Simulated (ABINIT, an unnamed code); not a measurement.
# VBiO4 (Clinobisvanite): bands and cutoff in G0W0 with ABINIT

What does each rung of G0W0 on VBiO4 (Clinobisvanite) cost, and what does it buy?

Method: LDA and many-body steps on it, plane waves, in ABINIT 10.8.3.

This is a report of a sequence of runs, with most program output left out.

### 1. The structure

It takes space group C2/c (No. 15, monoclinic). The conventional cell has a = 7.247 Å, b = 11.697 Å, c = 5.090 Å, α = 90.00°, β = 134.22°, γ = 90.00°. V has 4 O at 1.69 to 1.77 Å nearest. Bi has 8 O at 2.35 to 2.63 Å nearest. Nearest to O lie 1 V at 1.77 Å and 2 Bi at 2.35 to 2.37 Å. O has 1 V at 1.69 Å and 2 Bi at 2.52 to 2.63 Å nearest. Farther neighbours and most contacts between anions are not listed.

The cell and positions come from the Crystallography Open Database and are kept as given unless a step says otherwise. Spin-orbit coupling is left out unless a step names it.

### 2. Empty states on the mesh, 2×2×4 mesh, 341 bands

This step: ABINIT 10.8.3; DFT, LDA, plane waves, norm-conserving pseudopotentials.

The sums over transitions need many empty states on a uniform mesh; this step solves for them.

run.abi

```
acell 3*1.0 Angstrom
rprim 
  3.623583094700 -5.848600000000 -0.000000000000
  3.623583094700 5.848600000000 0.000000000000
  -3.550011012700 0.000000000000 3.647394391800
ntypat 3
znucl 23 83 8
natom 12
typat 1 1 2 2 3 3 3 3 3 3 3 3
xred 
  0.870000000000 0.130000000000 0.750000000000
  0.130000000000 0.870000000000 0.250000000000
  0.366500000000 0.633500000000 0.750000000000
  0.633500000000 0.366500000000 0.250000000000
  0.938300000000 0.354700000000 0.638800000000
  0.645300000000 0.061700000000 0.861200000000
  0.061700000000 0.645300000000 0.361200000000
  0.354700000000 0.938300000000 0.138800000000
  0.811300000000 0.709900000000 0.879600000000
  0.290100000000 0.188700000000 0.620400000000
  0.188700000000 0.290100000000 0.120400000000
  0.709900000000 0.811300000000 0.379600000000
pp_dirpath "pseudos"
pseudos "V.upf, Bi.upf, O.upf"
ecut 42
ngkpt 2 2 4
nshiftk 1
shiftk 0 0 0
kptopt 1
chksymbreak 0
iscf -2
irdden 1
istwfk *1
nband 341
nbdbuf 30
tolwfr 1e-09
nstep 60
prtvol 0
indata_prefix "in"
outdata_prefix "out"
tmpdata_prefix "tmp"
```

Command:

```bash
OMP_NUM_THREADS=1 mpirun -n 16 abinit run.abi > log
```

Run time: 10 min. Hardware: 16 MPI ranks of Arm Neoverse N1, shared host; peak memory 2.3 GiB.

Numbers from this step:

```
gap                                                           : 2.325 eV
k of the valence top                                          : 0, 0, 0.25
k of the conduction bottom                                    : 0.5, 0, 0.5
least direct gap                                              : 2.381 eV
k points computed                                             : 9
lowest point of the top converged band, above the valence top : 70.9061 eV
```

On this mesh the gap is 2.325 eV.

The density comes from a self-consistent run that is not shown.

### 3. Screening, 2×2×4 mesh, 91 bands, screening to 62.6 eV

The RPA dielectric matrix is built and inverted for each q.

This step: RPA screening on LDA, plane waves, norm-conserving pseudopotentials.

Edit run.abi of step 2 so:

```diff
@@ -30,10 +30,11 @@
 chksymbreak 0
-iscf -2
-irdden 1
 istwfk *1
-nband 341
-nbdbuf 30
-tolwfr 1e-09
-nstep 60
-prtvol 0
+occopt 1
+irdwfk 1
+optdriver 3
+nband 91
+ecuteps 2.3
+inclvkb 2
+awtr 1
+symchi 1
 indata_prefix "in"
```

Wall time 75 s (16 MPI ranks); peak memory 12 GiB.

This step gave:

| Quantity | Value |
| --- | --- |
| ε∞ with local fields, on this mesh, along the program's q direction | 7.190 |
| the same without local fields | 8.160 |
| plasma frequency | 32.72 eV |
| plane waves in the screening matrix | 191 |

Local fields lower ε∞ by 12 %. On a Γ-centred mesh this coarse the value itself is usually too large, while a short band sum pulls it down.

### 4. 91 bands, 62.6 eV

The self-energy is evaluated for the states that the input lists, and the levels follow from it, in one-shot runs by the linearised quasiparticle equation.

This step: G0W0 on LDA, plane waves, norm-conserving pseudopotentials.

Edit run.abi of step 3 so:

```diff
@@ -33,8 +33,21 @@
 irdwfk 1
-optdriver 3
+optdriver 4
 nband 91
+gwcalctyp 0
+ecutsigx 42
+symsigma 1
+nkptgw 4
+kptgw 
+  0.0000000000 0.0000000000 0.2500000000
+  0.5000000000 0.0000000000 0.5000000000
+  0.5000000000 0.0000000000 0.0000000000
+  0.0000000000 0.0000000000 0.0000000000
+bdgw 
+  59 62
+  59 62
+  59 62
+  59 62
 ecuteps 2.3
-inclvkb 2
-awtr 1
-symchi 1
+irdscr 1
+ppmodel 1
 indata_prefix "in"
```

The job ended after 17 s (16 MPI ranks; peak memory 5.3 GiB; 4.5 min of CPU time).

Numbers from this step:

```yaml
g0w0_gap_on_the_mesh: 3.874 eV
starting_gap_on_the_mesh: 2.325 eV
k_of_the_valence_top: 0, 0, 0.25
k_of_the_conduction_bottom: 0.5, 0, 0.5
z_at_the_valence_top: 0.764
z_at_the_conduction_bottom: 0.76
least_direct_g0w0_gap_on_the_computed_points: 3.933 eV
```

The gap on the mesh goes from 2.32 eV to 3.87 eV, a correction of +1.55 eV.

### 5. Screening, 2×2×4 mesh, 162 bands, screening to 114.3 eV

This step: RPA screening on LDA, plane waves, norm-conserving pseudopotentials.

Edit run.abi of step 4 so:

```diff
@@ -33,21 +33,8 @@
 irdwfk 1
-optdriver 4
-nband 91
-gwcalctyp 0
-ecutsigx 42
-symsigma 1
-nkptgw 4
-kptgw 
-  0.0000000000 0.0000000000 0.2500000000
-  0.5000000000 0.0000000000 0.5000000000
-  0.5000000000 0.0000000000 0.0000000000
-  0.0000000000 0.0000000000 0.0000000000
-bdgw 
-  59 62
-  59 62
-  59 62
-  59 62
-ecuteps 2.3
-irdscr 1
-ppmodel 1
+optdriver 3
+nband 162
+ecuteps 4.2
+inclvkb 2
+awtr 1
+symchi 1
 indata_prefix "in"
```

Elapsed: 4.6 min, on 16 MPI ranks; peak memory 13 GiB.

Numbers from this step:

- ε∞ with local fields, on this mesh, along the program's q direction: 7.307
- the same without local fields: 8.463
- plasma frequency: 32.72 eV
- plane waves in the screening matrix: 419

### 6. 162 bands, 114.3 eV

This step: G0W0 on LDA, plane waves, norm-conserving pseudopotentials.

Edit run.abi of step 5 so:

```diff
@@ -33,8 +33,21 @@
 irdwfk 1
-optdriver 3
+optdriver 4
 nband 162
+gwcalctyp 0
+ecutsigx 42
+symsigma 1
+nkptgw 4
+kptgw 
+  0.0000000000 0.0000000000 0.2500000000
+  0.5000000000 0.0000000000 0.5000000000
+  0.5000000000 0.0000000000 0.0000000000
+  0.0000000000 0.0000000000 0.0000000000
+bdgw 
+  59 62
+  59 62
+  59 62
+  59 62
 ecuteps 4.2
-inclvkb 2
-awtr 1
-symchi 1
+irdscr 1
+ppmodel 1
 indata_prefix "in"
```

Elapsed: 44 s, on 16 MPI ranks; peak memory 5.7 GiB; 12 min of CPU time.

This step gave:

- G0W0 gap on the mesh: 3.681 eV
- starting gap on the mesh: 2.325 eV
- k of the valence top: 0, 0, 0.25
- k of the conduction bottom: 0.5, 0, 0.5
- Z at the valence top: 0.781
- Z at the conduction bottom: 0.777
- least direct G0W0 gap on the computed points: 3.740 eV

Against G0W0 in ABINIT (2×2×4 mesh, 91 bands, screening to 62.6 eV, Godby-Needs plasmon pole), the gap moves by −0.193 eV.

### 7. Screening, 2×2×4 mesh, 311 bands, screening to 176.9 eV

This step: RPA screening on LDA, plane waves, norm-conserving pseudopotentials.

Edit run.abi of step 6 so:

```diff
@@ -33,21 +33,8 @@
 irdwfk 1
-optdriver 4
-nband 162
-gwcalctyp 0
-ecutsigx 42
-symsigma 1
-nkptgw 4
-kptgw 
-  0.0000000000 0.0000000000 0.2500000000
-  0.5000000000 0.0000000000 0.5000000000
-  0.5000000000 0.0000000000 0.0000000000
-  0.0000000000 0.0000000000 0.0000000000
-bdgw 
-  59 62
-  59 62
-  59 62
-  59 62
-ecuteps 4.2
-irdscr 1
-ppmodel 1
+optdriver 3
+nband 311
+ecuteps 6.5
+inclvkb 2
+awtr 1
+symchi 1
 indata_prefix "in"
```

It took 19 min on 16 MPI ranks; peak memory 14 GiB.

Numbers from this step:

- ε∞ with local fields, on this mesh, along the program's q direction: 7.271
- the same without local fields: 8.517
- plasma frequency: 32.72 eV
- plane waves in the screening matrix: 837

### 8. 311 bands, 176.9 eV

This step: G0W0 on LDA, plane waves, norm-conserving pseudopotentials.

Edit run.abi of step 7 so:

```diff
@@ -33,8 +33,21 @@
 irdwfk 1
-optdriver 3
+optdriver 4
 nband 311
+gwcalctyp 0
+ecutsigx 42
+symsigma 1
+nkptgw 4
+kptgw 
+  0.0000000000 0.0000000000 0.2500000000
+  0.5000000000 0.0000000000 0.5000000000
+  0.5000000000 0.0000000000 0.0000000000
+  0.0000000000 0.0000000000 0.0000000000
+bdgw 
+  59 62
+  59 62
+  59 62
+  59 62
 ecuteps 6.5
-inclvkb 2
-awtr 1
-symchi 1
+irdscr 1
+ppmodel 1
 indata_prefix "in"
```

The job ended after 4.7 min (16 MPI ranks; peak memory 11 GiB; 76 min of CPU time).

This step gave:

```
G0W0 gap on the mesh                         : 3.701 eV
starting gap on the mesh                     : 2.325 eV
k of the valence top                         : 0, 0, 0.25
k of the conduction bottom                   : 0.5, 0, 0.5
least direct G0W0 gap on the computed points : 3.764 eV
```

Against G0W0 in ABINIT (2×2×4 mesh, 162 bands, screening to 114.3 eV, Godby-Needs plasmon pole), the gap moves by +0.020 eV.

### 9. Side by side

Times are wall times on 16 MPI ranks of Arm Neoverse N1, shared host, good to a factor of about two. A run's time includes the screening step that it read.

| run | mesh | bands | screening cutoff (eV) | DFT gap (eV) | gap on the mesh (eV) | direct (eV) | ε∞ used | time |
| --- | --- | --- | --- | --- | --- | --- | --- | --- |
| 91 bands, 62.6 eV | 2×2×4 | 91 | 62.6 | 2.325 | 3.874 | 3.933 | 7.19 | 92 s |
| 162 bands, 114.3 eV | 2×2×4 | 162 | 114.3 | 2.325 | 3.681 | 3.740 | 7.31 | 5.4 min |
| 311 bands, 176.9 eV | 2×2×4 | 311 | 176.9 | 2.325 | 3.701 | 3.764 | 7.27 | 24 min |

### 10. Summary of results

```yaml
91_bands_62p6_ev: 3.874 eV
162_bands_114p3_ev: 3.681 eV
311_bands_176p9_ev: 3.701 eV
known_limits: not at the basis limit; no spin polarisation; d states lean on the start; no spin-orbit coupling; coarse k mesh
```

From the first rung to the last the gap moves by −0.17 eV for 16 times the time. The gap turns back along the series, so no limit is drawn from it. A denser mesh or path gives a starting gap of 2.22 eV: the GW mesh misses a band edge, so its gaps are not the fundamental one. The 2×2×4 mesh is coarse for this cell, which bears on the long-range parts of exchange and screening. Where an edge is built on 6p states of lead, bismuth or thallium, scalar-relativistic gaps usually stand too wide, by a few tenths to over one eV. The runs have no spin polarisation. For a closed low-spin shell that is the natural state; where a d or f shell is open it is a constraint, and the gap is then not the crystal's own. With d states at the gap, one-shot GW leans hard on its start. The many-body steps are scalar-relativistic: spin-orbit coupling is not in them.

[Paths, hosts, dates, memory and timing lines, banners, echoed tables and standing remarks are left out of the program output.]

[Logs are printed without paths, hosts, clocks, repeated set-up lines and the standing remarks that a program may print on its own settings, such as how far it seeks lower states.]

[Runs of the session that timed out or met a known fault of the program may be left out.]

[Hosts, paths, dates, database ids (printed as entryN), source tags and the programs' standing remarks are cut or masked in the printed files.]

[G0W0 gaps are taken among the corrected bands and points alone; a level outside them can change the order at an edge.]

[Where the unnamed code stands beside ABINIT at settings called matched, ABINIT's density can come from a denser mesh and the files from another edition; pairs whose starting gaps differed by over 0.03 eV were left out, so agreement reads better than it is.]
